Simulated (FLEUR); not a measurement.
# FeCo (Wairauite): cost and accuracy of the functional, part 3 of 5

Aim: see how far the moments and order energies of FeCo (Wairauite) move with the functional, and what each set costs.

FLEUR MaX-R8.1; several functionals; all-electron FLAPW, Dirac cores, scalar-relativistic bands.

So far, largest spin moment in the muffin-tin sphere (μB): step 2 (rung 1 (LDA (VWN)), start ferro ++, LDA LAPW, FLEUR) 2.78; step 3 (rung 1 (LDA (VWN)), start antiferro q=(0,1/2,1/2) +-+-, LDA LAPW, FLEUR) 2.67; step 4 (rung 2 (PBE), start ferro ++, PBE LAPW, FLEUR) 2.85; step 5 (rung 2 (PBE), start antiferro q=(0,1/2,1/2) +-+-, PBE LAPW, FLEUR) 2.76; step 6 (rung 3 (PBEsol), start ferro ++, PBEsol LAPW, FLEUR) 2.84.

**7. Set 3 (PBEsol), start antiferro q=(0,1/2,1/2) +-+-**

Level of this step: PBEsol; all-electron FLAPW, Dirac cores, scalar-relativistic bands (FLEUR).

The k list default-1 (kpts.xml, not shown) is a Γ-centred 10×5×10 mesh.

The input, inp.xml:

```
<?xml version="1.0" encoding="UTF-8" standalone="no"?>
<fleurInput fleurInputVersion="0.39">
   <comment>
      FeCo
   </comment>
   <calculationSetup>
      <cutoffs Kmax="3.6" Gmax="10.8" GmaxXC="10.8" numbands="0"/>
      <scfLoop itmax="90" minDistance="0.00002" maxIterBroyd="15" imix="Anderson" alpha="0.05" precondParam="0.0" spinf="2.0" sdNocoIR="T"/>
      <coreElectrons ctail="T" frcor="F" kcrel="0" coretail_lmax="0"/>
      <xcFunctional name="PBEs" relativisticCorrections="F"/>
      <magnetism jspins="2"/>
      <soc l_soc="F" theta="0.0" phi="0.0" spav="F"/>
      <expertModes spex="0" secvar="F"/>
      <geometryOptimization l_f="F" forcealpha="1.0" forcemix="BFGS" epsdisp="0.00001" epsforce="0.00001"/>
      <ldaU l_linMix="F" mixParam="0.05" spinf="1.0"/>
   </calculationSetup>
   <cell>
      <bzIntegration valenceElectrons="66.0" mode="hist" fermiSmearingEnergy="0.00183747">
         <kPointListSelection listName="default-1"/>
         <xi:include xmlns:xi="http://www.w3.org/2001/XInclude" href="kpts.xml"> </xi:include>
      </bzIntegration>
      <xi:include xmlns:xi="http://www.w3.org/2001/XInclude" href="sym.xml"> </xi:include>
      <bulkLattice scale="1.0">
         <bravaisMatrix>
            <row-1>    5.3989475379821998     0.0000000000000000     0.0000000000000000</row-1>
            <row-2>    0.0000000000000000    10.7978950759643997     0.0000000000000000</row-2>
            <row-3>    0.0000000000000000     5.3989475379821998     5.3989475379821998</row-3>
         </bravaisMatrix>
      </bulkLattice>
   </cell>
   <atomSpecies>
      <species name="Iron (Fe) 2.801" element="Fe" atomicNumber="26">
         <mtSphere radius="2.28" gridPoints="753" logIncrement="0.016"/>
         <atomicCutoffs lmax="8" lnonsphr="6"/>
         <electronConfig flipSpins="F">
            <coreConfig>(1s1/2) (2s1/2) (2p1/2) (2p3/2)</coreConfig>
            <valenceConfig>(3s1/2) (3p1/2) (3p3/2) (4s1/2) (3d3/2) (3d5/2)</valenceConfig>
            <stateOccupation state="(3d3/2)" spinUp="1.4005" spinDown="0.9995"/>
            <stateOccupation state="(3d5/2)" spinUp="3.0" spinDown="0.6"/>
         </electronConfig>
         <energyParameters s="4" p="4" d="3" f="4"/>
         <lo type="SCLO" l="0" n="3" eDeriv="0"/>
         <lo type="SCLO" l="1" n="3" eDeriv="0"/>
      </species>
      <species name="Iron (Fe) -2.801" element="Fe" atomicNumber="26">
         <mtSphere radius="2.28" gridPoints="753" logIncrement="0.016"/>
         <atomicCutoffs lmax="8" lnonsphr="6"/>
         <electronConfig flipSpins="F">
            <coreConfig>(1s1/2) (2s1/2) (2p1/2) (2p3/2)</coreConfig>
            <valenceConfig>(3s1/2) (3p1/2) (3p3/2) (4s1/2) (3d3/2) (3d5/2)</valenceConfig>
            <stateOccupation state="(3d3/2)" spinUp="0.9995" spinDown="1.4005"/>
            <stateOccupation state="(3d5/2)" spinUp="0.6" spinDown="3.0"/>
         </electronConfig>
         <energyParameters s="4" p="4" d="3" f="4"/>
         <lo type="SCLO" l="0" n="3" eDeriv="0"/>
         <lo type="SCLO" l="1" n="3" eDeriv="0"/>
      </species>
      <species name="Cobalt (Co2.000" element="Co" atomicNumber="27">
         <mtSphere radius="2.28" gridPoints="753" logIncrement="0.016"/>
         <atomicCutoffs lmax="8" lnonsphr="6"/>
         <electronConfig flipSpins="F">
            <coreConfig>(1s1/2) (2s1/2) (2p1/2) (2p3/2)</coreConfig>
            <valenceConfig>(3s1/2) (3p1/2) (3p3/2) (4s1/2) (3d3/2) (3d5/2)</valenceConfig>
            <stateOccupation state="(3d3/2)" spinUp="1.5" spinDown="1.3"/>
            <stateOccupation state="(3d5/2)" spinUp="3.0" spinDown="1.2"/>
         </electronConfig>
         <energyParameters s="4" p="4" d="3" f="4"/>
         <lo type="SCLO" l="0" n="3" eDeriv="0"/>
         <lo type="SCLO" l="1" n="3" eDeriv="0"/>
      </species>
      <species name="Cobalt (Co-2.000" element="Co" atomicNumber="27">
         <mtSphere radius="2.28" gridPoints="753" logIncrement="0.016"/>
         <atomicCutoffs lmax="8" lnonsphr="6"/>
         <electronConfig flipSpins="F">
            <coreConfig>(1s1/2) (2s1/2) (2p1/2) (2p3/2)</coreConfig>
            <valenceConfig>(3s1/2) (3p1/2) (3p3/2) (4s1/2) (3d3/2) (3d5/2)</valenceConfig>
            <stateOccupation state="(3d3/2)" spinUp="1.3" spinDown="1.5"/>
            <stateOccupation state="(3d5/2)" spinUp="1.2" spinDown="3.0"/>
         </electronConfig>
         <energyParameters s="4" p="4" d="3" f="4"/>
         <lo type="SCLO" l="0" n="3" eDeriv="0"/>
         <lo type="SCLO" l="1" n="3" eDeriv="0"/>
      </species>
   </atomSpecies>
   <atomGroups>
      <atomGroup species="Iron (Fe) 2.801">
         <relPos label="                   1">1.000/2.000 .0000000000 1.000/2.000</relPos>
         <force calculate="T" relaxXYZ="TTT"/>
      </atomGroup>
      <atomGroup species="Iron (Fe) -2.801">
         <relPos label="                   2">1.000/2.000 1.000/2.000 1.000/2.000</relPos>
         <force calculate="T" relaxXYZ="TTT"/>
      </atomGroup>
      <atomGroup species="Cobalt (Co2.000">
         <relPos label="                   3">.0000000000 .0000000000 .0000000000</relPos>
         <force calculate="T" relaxXYZ="TTT"/>
      </atomGroup>
      <atomGroup species="Cobalt (Co-2.000">
         <relPos label="                   4">.0000000000 1.000/2.000 .0000000000</relPos>
         <force calculate="T" relaxXYZ="TTT"/>
      </atomGroup>
   </atomGroups>
   <output dos="F" band="F" slice="F">
      <bandDOS minEnergy="-.5*Htr" maxEnergy="0.5*Htr" sigma="0.015" storeEVData="T"/>
      <plotting iplot="0" polar="F">
         <plot TwoD="T" vec1="  1.0  0.0  0.0" vec2="  0.0  1.0  0.0" vec3="  0.0  0.0  1.0" zero="  0.0  0.0  0.0" file="plot"/>
      </plotting>
      <moessbauerParams electricFieldGradient="F" isomerShift="F" coreHyperfine="F" valenceHyperfine="F"/>
   </output>
</fleurInput>
```

The input, crystal.txt:

```
FeCo
&input film=F cartesian=F /
2.85700000000  0.00000000000  0.00000000000
0.00000000000  5.71400000000  0.00000000000
0.00000000000  2.85700000000  2.85700000000
1.8897261246
1.0 1.0 1.0

4
26 0.50000000000  0.00000000000  0.50000000000 : 2.801
26 0.50000000000  0.50000000000  0.50000000000 : -2.801
27 0.00000000000  0.00000000000  0.00000000000 : 2.000
27 0.00000000000  0.50000000000  0.00000000000 : -2.000

&kpt div1=10 div2=5 div3=10 gamma=T /
```

The run is started by

```bash
> OMP_NUM_THREADS=1 inpgen -f crystal.txt > inpgen.log  # inp.xml is then edited as shown
> OMP_NUM_THREADS=1 mpirun -n 4 fleur_MPI > fleur.log
```

Output:

```text
[banner, memory and clock lines left out]
Welcome to FLEUR        (www.flapw.de)
      MaX-Release 8.1          (www.max-centre.eu)

 ========== k-point set info ==========
 Selected k-point list: default-1
 k-point list type: mesh
 10 x 5 x 10
 Number of k points: 156

 [... set-up left out ...]
 Iteration:     1   Distance:      21.31523919 me/bohr^3
 Iteration:     2   Distance:      13.50335023 me/bohr^3
 Iteration:     3   Distance:      13.54181125 me/bohr^3
 Iteration:     4   Distance:      10.30054697 me/bohr^3
 Iteration:     5   Distance:      10.43108484 me/bohr^3
[...]
<sumOfEigenvalues value="    -3074.2957639777">
               <coreElectrons value="-3017.8441508882"/>
               <valenceElectrons value="-56.4516130895"/>
            </sumOfEigenvalues>
         [... left out ...]
            <freeEnergy value="-5327.7562353091"/>
            <extrapolationTo0K value="-5327.7553861047"/>
         </totalEnergy>
         <densityConvergence units="me/bohr^3">
            <chargeDensity spin="1" distance="0.0000064395"/>
            <chargeDensity spin="2" distance="0.0000064667"/>
            <overallChargeDensity distance="0.0000092476"/>
            <spinDensity distance="0.0000090030"/>
         </densityConvergence>
      </iteration>
```

Wall time 2.5 min (4 MPI ranks of Intel Xeon Platinum 8488C (Sapphire Rapids), shared host); peak memory 0.4 GiB.

Read from the output:

* free energy: -144975.6327 eV
* program's band gap on this mesh (in a metal only a level spacing): 1.12e-7 eV
* magnetization: 0 μB
* final state: antiferromagnetic
* largest moment: 2.762 μB

This start lies +279.3 meV a seeded atom from the first, a change of -11.5 meV since set 2; its largest moment is 2.76 μB.

**8. Set 4 (revPBE), start ferro ++**

The k list default-1 (kpts.xml, not shown) is a Γ-centred 10×10×10 mesh.

The input, inp.xml:

```
<?xml version="1.0" encoding="UTF-8" standalone="no"?>
<fleurInput fleurInputVersion="0.39">
   <comment>
      FeCo
   </comment>
   <calculationSetup>
      <cutoffs Kmax="3.6" Gmax="10.8" GmaxXC="10.8" numbands="0"/>
      <scfLoop itmax="90" minDistance="0.00002" maxIterBroyd="15" imix="Anderson" alpha="0.05" precondParam="0.0" spinf="2.0" sdNocoIR="T"/>
      <coreElectrons ctail="T" frcor="F" kcrel="0" coretail_lmax="0"/>
      <xcFunctional name="rpbe" relativisticCorrections="F"/>
      <magnetism jspins="2"/>
      <soc l_soc="F" theta="0.0" phi="0.0" spav="F"/>
      <expertModes spex="0" secvar="F"/>
      <geometryOptimization l_f="F" forcealpha="1.0" forcemix="BFGS" epsdisp="0.00001" epsforce="0.00001"/>
      <ldaU l_linMix="F" mixParam="0.05" spinf="1.0"/>
   </calculationSetup>
   <cell>
      <bzIntegration valenceElectrons="33.0" mode="hist" fermiSmearingEnergy="0.00183747">
         <kPointListSelection listName="default-1"/>
         <xi:include xmlns:xi="http://www.w3.org/2001/XInclude" href="kpts.xml"> </xi:include>
      </bzIntegration>
      <xi:include xmlns:xi="http://www.w3.org/2001/XInclude" href="sym.xml"> </xi:include>
      <bulkLattice scale="1.0">
         <bravaisMatrix>
            <row-1>    5.3989475379821998     0.0000000000000000     0.0000000000000000</row-1>
            <row-2>    0.0000000000000000     5.3989475379821998     0.0000000000000000</row-2>
            <row-3>    0.0000000000000000     0.0000000000000000     5.3989475379821998</row-3>
         </bravaisMatrix>
      </bulkLattice>
   </cell>
   <atomSpecies>
      <species name="Iron (Fe) 2.801" element="Fe" atomicNumber="26">
         <mtSphere radius="2.28" gridPoints="753" logIncrement="0.016"/>
         <atomicCutoffs lmax="8" lnonsphr="6"/>
         <electronConfig flipSpins="F">
            <coreConfig>(1s1/2) (2s1/2) (2p1/2) (2p3/2)</coreConfig>
            <valenceConfig>(3s1/2) (3p1/2) (3p3/2) (4s1/2) (3d3/2) (3d5/2)</valenceConfig>
            <stateOccupation state="(3d3/2)" spinUp="1.4005" spinDown="0.9995"/>
            <stateOccupation state="(3d5/2)" spinUp="3.0" spinDown="0.6"/>
         </electronConfig>
         <energyParameters s="4" p="4" d="3" f="4"/>
         <lo type="SCLO" l="0" n="3" eDeriv="0"/>
         <lo type="SCLO" l="1" n="3" eDeriv="0"/>
      </species>
      <species name="Cobalt (Co2.000" element="Co" atomicNumber="27">
         <mtSphere radius="2.28" gridPoints="753" logIncrement="0.016"/>
         <atomicCutoffs lmax="8" lnonsphr="6"/>
         <electronConfig flipSpins="F">
            <coreConfig>(1s1/2) (2s1/2) (2p1/2) (2p3/2)</coreConfig>
            <valenceConfig>(3s1/2) (3p1/2) (3p3/2) (4s1/2) (3d3/2) (3d5/2)</valenceConfig>
            <stateOccupation state="(3d3/2)" spinUp="1.5" spinDown="1.3"/>
            <stateOccupation state="(3d5/2)" spinUp="3.0" spinDown="1.2"/>
         </electronConfig>
         <energyParameters s="4" p="4" d="3" f="4"/>
         <lo type="SCLO" l="0" n="3" eDeriv="0"/>
         <lo type="SCLO" l="1" n="3" eDeriv="0"/>
      </species>
   </atomSpecies>
   <atomGroups>
      <atomGroup species="Iron (Fe) 2.801">
         <relPos label="                   1">1.000/2.000 1.000/2.000 1.000/2.000</relPos>
         <force calculate="T" relaxXYZ="TTT"/>
      </atomGroup>
      <atomGroup species="Cobalt (Co2.000">
         <relPos label="                   2">.0000000000 .0000000000 .0000000000</relPos>
         <force calculate="T" relaxXYZ="TTT"/>
      </atomGroup>
   </atomGroups>
   <output dos="F" band="F" slice="F">
      <bandDOS minEnergy="-.5*Htr" maxEnergy="0.5*Htr" sigma="0.015" storeEVData="T"/>
      <plotting iplot="0" polar="F">
         <plot TwoD="T" vec1="  1.0  0.0  0.0" vec2="  0.0  1.0  0.0" vec3="  0.0  0.0  1.0" zero="  0.0  0.0  0.0" file="plot"/>
      </plotting>
      <moessbauerParams electricFieldGradient="F" isomerShift="F" coreHyperfine="F" valenceHyperfine="F"/>
   </output>
</fleurInput>
```

The input, crystal.txt:

```
FeCo
&input film=F cartesian=F /
2.85700000000  0.00000000000  0.00000000000
0.00000000000  2.85700000000  0.00000000000
0.00000000000  0.00000000000  2.85700000000
1.8897261246
1.0 1.0 1.0

2
26 0.50000000000  0.50000000000  0.50000000000 : 2.801
27 0.00000000000  0.00000000000  0.00000000000 : 2.000

&kpt div1=10 div2=10 div3=10 gamma=T /
```

Output:

```text
[banner, memory and clock lines left out]
Welcome to FLEUR        (www.flapw.de)
      MaX-Release 8.1          (www.max-centre.eu)

 ========== k-point set info ==========
 Selected k-point list: default-1
 k-point list type: mesh
 10 x 10 x 10
 Number of k points: 56

 [... set-up left out ...]
 Iteration:     1   Distance:      16.02653986 me/bohr^3
 Iteration:     2   Distance:      12.02591722 me/bohr^3
 Iteration:     3   Distance:      11.26150184 me/bohr^3
 Iteration:     4   Distance:       8.19767307 me/bohr^3
 Iteration:     5   Distance:       6.33614277 me/bohr^3
[...]
<sumOfEigenvalues value="    -1538.4108224216">
               <coreElectrons value="-1510.2622818260"/>
               <valenceElectrons value="-28.1485405956"/>
            </sumOfEigenvalues>
         [... left out ...]
            <freeEnergy value="-2666.5389895230"/>
            <extrapolationTo0K value="-2666.5387891725"/>
         </totalEnergy>
         <densityConvergence units="me/bohr^3">
            <chargeDensity spin="1" distance="0.0000080734"/>
            <chargeDensity spin="2" distance="0.0000152748"/>
            <overallChargeDensity distance="0.0000191859"/>
            <spinDensity distance="0.0000151294"/>
         </densityConvergence>
      </iteration>
```

It took 10 s on 4 MPI ranks; peak memory 0.22 GiB.

Read from the output:

```
free energy                                                       : -72560.2224 eV
program's band gap on this mesh (in a metal only a level spacing) : 0.003594 eV
magnetization                                                     : 4.581 μB
final state                                                       : ferromagnetic
largest moment                                                    : 2.875 μB
```

The largest moment moves by +0.03 μB from set 3, at 1.1 times its CPU time.

**9. Set 4 (revPBE), start antiferro q=(0,1/2,1/2) +-+-**

The k list default-1 (kpts.xml, not shown) is a Γ-centred 10×5×10 mesh.

Edit inp.xml of step 8 so:

```diff
@@ -17,3 +17,3 @@
    <cell>
-      <bzIntegration valenceElectrons="33.0" mode="hist" fermiSmearingEnergy="0.00183747">
+      <bzIntegration valenceElectrons="66.0" mode="hist" fermiSmearingEnergy="0.00183747">
          <kPointListSelection listName="default-1"/>
@@ -25,4 +25,4 @@
             <row-1>    5.3989475379821998     0.0000000000000000     0.0000000000000000</row-1>
-            <row-2>    0.0000000000000000     5.3989475379821998     0.0000000000000000</row-2>
-            <row-3>    0.0000000000000000     0.0000000000000000     5.3989475379821998</row-3>
+            <row-2>    0.0000000000000000    10.7978950759643997     0.0000000000000000</row-2>
+            <row-3>    0.0000000000000000     5.3989475379821998     5.3989475379821998</row-3>
          </bravaisMatrix>
@@ -39,2 +39,15 @@
             <stateOccupation state="(3d5/2)" spinUp="3.0" spinDown="0.6"/>
+         </electronConfig>
+         <energyParameters s="4" p="4" d="3" f="4"/>
+         <lo type="SCLO" l="0" n="3" eDeriv="0"/>
+         <lo type="SCLO" l="1" n="3" eDeriv="0"/>
+      </species>
+      <species name="Iron (Fe) -2.801" element="Fe" atomicNumber="26">
+         <mtSphere radius="2.28" gridPoints="753" logIncrement="0.016"/>
+         <atomicCutoffs lmax="8" lnonsphr="6"/>
+         <electronConfig flipSpins="F">
+            <coreConfig>(1s1/2) (2s1/2) (2p1/2) (2p3/2)</coreConfig>
+            <valenceConfig>(3s1/2) (3p1/2) (3p3/2) (4s1/2) (3d3/2) (3d5/2)</valenceConfig>
+            <stateOccupation state="(3d3/2)" spinUp="0.9995" spinDown="1.4005"/>
+            <stateOccupation state="(3d5/2)" spinUp="0.6" spinDown="3.0"/>
          </electronConfig>
@@ -57,2 +70,15 @@
       </species>
+      <species name="Cobalt (Co-2.000" element="Co" atomicNumber="27">
+         <mtSphere radius="2.28" gridPoints="753" logIncrement="0.016"/>
+         <atomicCutoffs lmax="8" lnonsphr="6"/>
+         <electronConfig flipSpins="F">
+            <coreConfig>(1s1/2) (2s1/2) (2p1/2) (2p3/2)</coreConfig>
+            <valenceConfig>(3s1/2) (3p1/2) (3p3/2) (4s1/2) (3d3/2) (3d5/2)</valenceConfig>
+            <stateOccupation state="(3d3/2)" spinUp="1.3" spinDown="1.5"/>
+            <stateOccupation state="(3d5/2)" spinUp="1.2" spinDown="3.0"/>
+         </electronConfig>
+         <energyParameters s="4" p="4" d="3" f="4"/>
+         <lo type="SCLO" l="0" n="3" eDeriv="0"/>
+         <lo type="SCLO" l="1" n="3" eDeriv="0"/>
+      </species>
    </atomSpecies>
@@ -60,3 +86,7 @@
       <atomGroup species="Iron (Fe) 2.801">
-         <relPos label="                   1">1.000/2.000 1.000/2.000 1.000/2.000</relPos>
+         <relPos label="                   1">1.000/2.000 .0000000000 1.000/2.000</relPos>
+         <force calculate="T" relaxXYZ="TTT"/>
+      </atomGroup>
+      <atomGroup species="Iron (Fe) -2.801">
+         <relPos label="                   2">1.000/2.000 1.000/2.000 1.000/2.000</relPos>
          <force calculate="T" relaxXYZ="TTT"/>
@@ -64,3 +94,7 @@
       <atomGroup species="Cobalt (Co2.000">
-         <relPos label="                   2">.0000000000 .0000000000 .0000000000</relPos>
+         <relPos label="                   3">.0000000000 .0000000000 .0000000000</relPos>
+         <force calculate="T" relaxXYZ="TTT"/>
+      </atomGroup>
+      <atomGroup species="Cobalt (Co-2.000">
+         <relPos label="                   4">.0000000000 1.000/2.000 .0000000000</relPos>
          <force calculate="T" relaxXYZ="TTT"/>
```

The input, crystal.txt:

```
FeCo
&input film=F cartesian=F /
2.85700000000  0.00000000000  0.00000000000
0.00000000000  5.71400000000  0.00000000000
0.00000000000  2.85700000000  2.85700000000
1.8897261246
1.0 1.0 1.0

4
26 0.50000000000  0.00000000000  0.50000000000 : 2.801
26 0.50000000000  0.50000000000  0.50000000000 : -2.801
27 0.00000000000  0.00000000000  0.00000000000 : 2.000
27 0.00000000000  0.50000000000  0.00000000000 : -2.000

&kpt div1=10 div2=5 div3=10 gamma=T /
```

Output:

```text
[banner, memory and clock lines left out]
Welcome to FLEUR        (www.flapw.de)
      MaX-Release 8.1          (www.max-centre.eu)

 ========== k-point set info ==========
 Selected k-point list: default-1
 k-point list type: mesh
 10 x 5 x 10
 Number of k points: 156

 [... set-up left out ...]
 Iteration:     1   Distance:      21.57766373 me/bohr^3
 Iteration:     2   Distance:      13.05229307 me/bohr^3
 Iteration:     3   Distance:      13.21123603 me/bohr^3
 Iteration:     4   Distance:       9.99397436 me/bohr^3
 Iteration:     5   Distance:      10.37656837 me/bohr^3
[...]
<sumOfEigenvalues value="    -3076.7215132857">
               <coreElectrons value="-3020.5603702468"/>
               <valenceElectrons value="-56.1611430390"/>
            </sumOfEigenvalues>
         [... left out ...]
            <freeEnergy value="-5333.0336228457"/>
            <extrapolationTo0K value="-5333.0328052705"/>
         </totalEnergy>
         <densityConvergence units="me/bohr^3">
            <chargeDensity spin="1" distance="0.0000125278"/>
            <chargeDensity spin="2" distance="0.0000116676"/>
            <overallChargeDensity distance="0.0000183420"/>
            <spinDensity distance="0.0000158028"/>
         </densityConvergence>
      </iteration>
```

Wall time 2.8 min (4 MPI ranks); peak memory 0.4 GiB; 11 min of CPU time.

This step gave:

```yaml
free_energy: -145119.2378 eV
program_s_band_gap_on_this_mesh_in_a_metal_only_a_level_spacing: 5.36e-8 eV
magnetization: 0 μB
final_state: antiferromagnetic
largest_moment: 2.795 μB
```

This start lies +301.7 meV a seeded atom from the first, a change of +22.4 meV since set 3; its largest moment is 2.79 μB.

(Part 3 of 5 ends here.)

[Logs and program files are shortened in this print: banners, set-up blocks, solver, clock and traceback lines can be left out without a mark of their own.]

[Logs are printed without paths, hosts, clocks, repeated set-up lines and the standing remarks that a program may print on its own settings, such as how far it seeks lower states.]

[Hosts, paths, dates, database ids (printed as entryN), source tags and the programs' standing remarks are cut or masked in the printed files.]

[Where a cell is said to come from a database of computed structures, the database is the Materials Project.]
